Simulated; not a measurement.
# Fluorite-type NbH2, an end member of the NbH2–ScH2 series (96 atoms) in motion, part 2 of 2

Wanted: a short trajectory of fluorite-type NbH2, an end member of the NbH2–ScH2 series (96 atoms) with its pair distributions.

Kohn-Sham DFT, PBE, PAW (set soft_2), plane waves.

So far. Step 2 (Dynamics at 300 K): Over the second half of 29 fs the temperature averages 272 K with swings of 21 K r.m.s. The conserved energy stays within 0.067 meV/atom, peak to peak. From first frame to last H has the largest mean square displacement, 0.0092 Å² at the end; the farthest move is 0.18 Å. The run spans 0.03 ps, too short for its means to be equilibrium values.

## (4) Single point at the last frame (continued)

Electrostatic potential energy in the ac plane at fractional y = 0.124, with atoms of H within 0.2 Å of it. With pseudopotentials it is smooth inside the atoms' cores, unlike the true potential.

Ten even steps from '_' (-21 eV) to '@' (14 eV), each cell a mean:
```
%%%%@@@@@@%%%%%%@@@@@@%%%%##%%@@@@@@%%%%%%@@@@@@@@%%
@@@@##**%%@@@@@@@@%%##@@@@@@@@%%##%%@@@@@@@@%%##%%@@
@@@@==__**@@@@@@@@::..##@@@@@@++__++@@@@@@@@==__++@@
@@@@##++%%@@@@@@@@++==%%@@@@@@##==##@@@@@@@@**--##@@
@@@@@@@@@@%%%%%%@@@@@@%%%%%%@@@@@@@@%%%%%%@@@@@@@@@@
%%@@@@@@@@%%##%%@@@@@@%%####%%@@@@@@######%%@@@@@@@@
%%@@@@@@@@%%%%%%@@@@@@%%%%%%%%@@@@@@%%##%%@@@@@@@@%%
@@@@%%##%%@@@@@@@@##%%@@@@@@@@%%**%%@@%%@@@@%%%%@@@@
@@@@**__--@@@@@@%%..::%%@@@@@@++__++@@@@@@@@::::%%@@
@@@@%%--**@@@@@@@@====@@@@@@@@##==##@@@@@@@@----%%@@
%%@@@@@@@@@@@@@@@@@@@@@@%%%%%%@@@@@@@@@@@@@@@@@@@@@@
%%%%@@@@@@@@%%@@@@@@@@@@%%##%%@@@@@@@@%%@@@@@@@@@@%%
%%%%@@@@@@@@@@@@@@@@@@@@%%##%%@@@@@@@@%%@@@@@@@@@@%%
@@@@%%++%%@@@@@@@@**++%%@@@@@@##++%%@@@@@@@@**##@@@@
@@@@++__==@@@@@@@@....##@@@@@@==__**@@@@@@%%__..%%@@
@@@@%%++%%@@@@@@@@##**@@@@@@@@##++%%@@@@@@%%++**@@@@
@@@@@@@@@@@@@@@@@@@@@@@@%%%%@@@@@@@@%%%%%%@@@@@@@@@@
%%@@@@@@@@@@%%%%@@@@@@@@%%%%%%@@@@@@%%####@@@@@@@@%%
%%%%@@@@@@@@%%%%@@@@@@@@@@%%@@@@@@@@%%##%%@@@@@@@@%%
@@@@%%##@@@@@@@@@@####@@@@@@@@%%**##@@@@@@@@%%%%@@@@
@@@@++__**@@@@@@@@::__##@@@@@@**__--@@@@@@@@::::%%@@
@@@@%%++%%@@@@@@@@++==%%@@@@@@%%++##@@@@@@@@==--%%@@
%%@@@@@@@@%%%%%%@@@@@@@@%%%%@@@@@@@@@@@@@@@@@@@@@@%%
##%%@@@@@@%%####%%@@@@%%####%%@@@@@@%%%%%%@@@@@@@@%%
```
Columns run along a (9.1 Å; values clipped at the 3rd and 97th percentile), rows up along c (9.1 Å). Atoms in or near the plane, at fractional coordinates: H at (0.12, 0.13), H at (0.38, 0.13), H at (0.38, 0.39), H at (0.13, 0.38), H at (0.13, 0.63), H at (0.37, 0.62), H at (0.38, 0.88), H at (0.12, 0.88), H at (0.63, 0.13), H at (0.88, 0.12), H at (0.87, 0.38), H at (0.62, 0.38), H at (0.62, 0.63), H at (0.88, 0.62) and more.

Mean Löwdin charges: H -0.09, Nb +0.22 e (they miss 0.32 % of the electrons, so they add up to more than the cell's charge). Charges this small depend on the projection, at times even in sign. Within 0.4 eV of the Fermi level the largest share is Nb d (97 % of the projected weight).

The surroundings of Nb25, which bears the longest force, nearest first, numbered as they follow in the input and with coordinates relative to it.

| atom | x | y | z | distance (Å) | bonds | Löwdin charge (e) | Fx | Fy | Fz (eV/Å) |
| --- | --- | --- | --- | --- | --- | --- | --- | --- | --- |
| Nb25 | 0.00 | 0.00 | 0.00 | 0.00 | 8 | 0.24 | -0.86 | -0.03 | -1.56 |
| H26 | 1.09 | 1.00 | 1.06 | 1.82 | 4 | -0.07 | 0.25 | 0.74 | 0.17 |
| H9 | 1.19 | -1.09 | 0.98 | 1.89 | 4 | -0.06 | -0.28 | -0.46 | -0.05 |
| H59 | -1.27 | -1.13 | 1.00 | 1.97 | 4 | -0.09 | 0.32 | -0.09 | 0.03 |
| H78 | -1.30 | 1.19 | 1.00 | 2.02 | 4 | -0.10 | 0.27 | -0.16 | 0.11 |
| H17 | 1.15 | -1.19 | -1.20 | 2.04 | 4 | -0.10 | -0.30 | 0.10 | -0.26 |
| H48 | 1.13 | 1.09 | -1.31 | 2.05 | 4 | -0.11 | -0.15 | 0.10 | 0.29 |
| H92 | -1.16 | 1.16 | -1.28 | 2.08 | 4 | -0.10 | -0.15 | -0.19 | 0.12 |
| H63 | -1.21 | -1.06 | -1.35 | 2.10 | 4 | -0.10 | 0.46 | -0.42 | 0.35 |
| Nb4 | 0.02 | -2.26 | 1.99 | 3.01 | 8 | 0.25 | -0.91 | -0.30 | 1.32 |

The column of bonds counts only the pairs H-Nb within 2.54 Å; other neighbours, such as metal atoms beside each other in a compound, aren't counted, and periodic images can show an atom twice.

## (5) A run with a doubtful setting

The input is spoilt on purpose; the run shows how that looks.

input.yaml reads:

```yaml
crystal:
  lattice:
    - [9.126, 0.0, 0.0]
    - [0.0, 9.126, 0.0]
    - [0.0, 0.0, 9.126]
  atoms:
    [... the 96 atom lines of step 4 ...]
kpoints:
  mp_grid: { grid: [2, 2, 2] }
hamiltonian:
  xc: pbe
scf:
  occupations: { method: gaussian, width: 0.025 }
  max_iter: 60
output:
  forces: true
basis:
  ecutwfc: "20 eV"
```

Command:

```sh
$ dft run input.yaml --threads 8 --pin off --max-ram 15872MiB --backend cpu --events-out ev --progress --plain --runs-dir out
```

It took 0.05 s on 8 threads of Arm Neoverse V1, shared host; peak memory 0.07 GiB.

The program refused the input before any cycle.

The program's message: “Error: inconsistent input (basis.ecutwfc, kpoints): the smallest per-k basis holds n_pw = 150 plane waves (k-point 1, counted from 0 among those solved) but the deck needs at least 241 band(s) per cha …”

The fault in the input: a cutoff far too low (basis.ecutwfc = "20 eV"). The fix is to take out basis.ecutwfc.

## (6) Outcome

```json
{"mean temperature, second half": "272.5 K", "temperature swing, second half": "21.24 K", "mean pressure, second half": "4.243 GPa", "slope of the conserved energy against time, by least squares": "0.0212 meV/atom/ps", "free energy per atom": "-1528.2214 eV/atom", "density": "6.636 g/cm³", "pressure": "1.145 GPa", "r.m.s. force component": "0.4099 eV/Å", "wall time of the 2 DFT runs": "2.9 min"}
```

Over the second half of 29 fs the temperature averages 272 K with swings of 21 K r.m.s. The conserved energy stays within 0.067 meV/atom, peak to peak. The run spans 0.03 ps, too short for its means to be equilibrium values. With the cutoffs above, all H atoms have 4 and all Nb atoms have 8 bonded neighbours. 13 levels are partly filled, by over 2 % (on the run's k-points): no clear gap opens at this level.

What to keep in mind: The dynamics ran on a 1×1×1 mesh and the single point on 2×2×2, so their forces and energies differ by that too. The pressure of a single frame lacks the kinetic term, about 0.48 GPa here.

[Logs are printed without paths, hosts, clocks, repeated set-up lines and the standing remarks that a program may print on its own settings, such as how far it seeks lower states.]

[Hosts, paths, dates, database ids (printed as entryN), source tags and the programs' standing remarks are cut or masked in the printed files.]
